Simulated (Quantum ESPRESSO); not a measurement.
Computed results, one entry a study.

```xyz
3
Lattice="1.888 1.090 5.153 -1.888 1.090 5.153 0.000 -2.180 5.153" Properties=species:S:1:pos:R:3 pbc="T T T" subject="CaSi2 (R-3m): zone-centre phonons" method="DFT LDA, scalar-relativistic, plane waves, PseudoDojo norm-conserving pseudopotentials" program="Quantum ESPRESSO 7.5" settings_of_one_run="cutoff 72 Ry, 12×12×12 k-mesh, Marzari-Vanderbilt occupations, smearing width 0.02 Ry, response threshold 1.00e-18, q point (0, 0, 0)" notes="These are harmonic frequencies at zero temperature: anharmonic shifts and linewidths and thermal expansion are left out. In a metal the frequencies hang on the k mesh and the smearing, most of all near Kohn anomalies. The structure comes from a database and need not be the phase that is stable at ambient conditions." space_group_after_relaxation="R-3m" volume_per_atom="21.2 Å³" highest_optical_zone_centre_mode_no_lo_to_term="427.2 cm⁻¹" lowest_optical_zone_centre_mode="175.6 cm⁻¹" imaginary_optical_modes_at_the_zone_centre_no_q_mesh_in_this_session="none"
Ca    0.000    0.000    0.000
Si    0.000    0.000   12.399
Si    0.000    0.000    3.060
```

Measured cost of this study's runs, whether or not they are used above (LDA, CaSi2, 3 atoms), on shared hosts:

| program | run | k-mesh | cutoff | hardware | runs | wall time |
| --- | --- | --- | --- | --- | --- | --- |
| Quantum ESPRESSO's pw.x | SCF | 6×6×6 | 72 Ry | 4 MPI ranks of Intel Xeon Platinum 8375C at 2.90GHz (Ice Lake) | 1 | 18 s |
| Quantum ESPRESSO's pw.x | cell relaxation | 12×12×12 | 86 Ry | 4 MPI ranks of Intel Xeon Platinum 8375C at 2.90GHz (Ice Lake) | 1 | 20 min |
| Quantum ESPRESSO's pw.x | SCF | 12×12×12 | 72 Ry | 4 MPI ranks of Intel Xeon Platinum 8375C at 2.90GHz (Ice Lake) | 1 | 1.8 min |
| Quantum ESPRESSO's ph.x | phonons by linear response | 12×12×12 | 72 Ry | 4 MPI ranks of Intel Xeon Platinum 8375C at 2.90GHz (Ice Lake) | 1 | 31 min |
| Quantum ESPRESSO's dynmat.x | zone-centre modes, IR and Raman | 12×12×12 | 72 Ry | 1 thread of Intel Xeon Platinum 8375C at 2.90GHz (Ice Lake) | 3 | 0.59 to 0.61 s each |

Each time is that of one step. Some steps read the files of earlier runs, which need not all be listed here.

[Host names and launcher messages were left out of these logs when they were recorded.]

[Logs are printed without paths, hosts, clocks, repeated set-up lines and the standing remarks that a program may print on its own settings, such as how far it seeks lower states.]

[Hosts, paths, dates, database ids (printed as entryN), source tags and the programs' standing remarks are cut or masked in the printed files.]
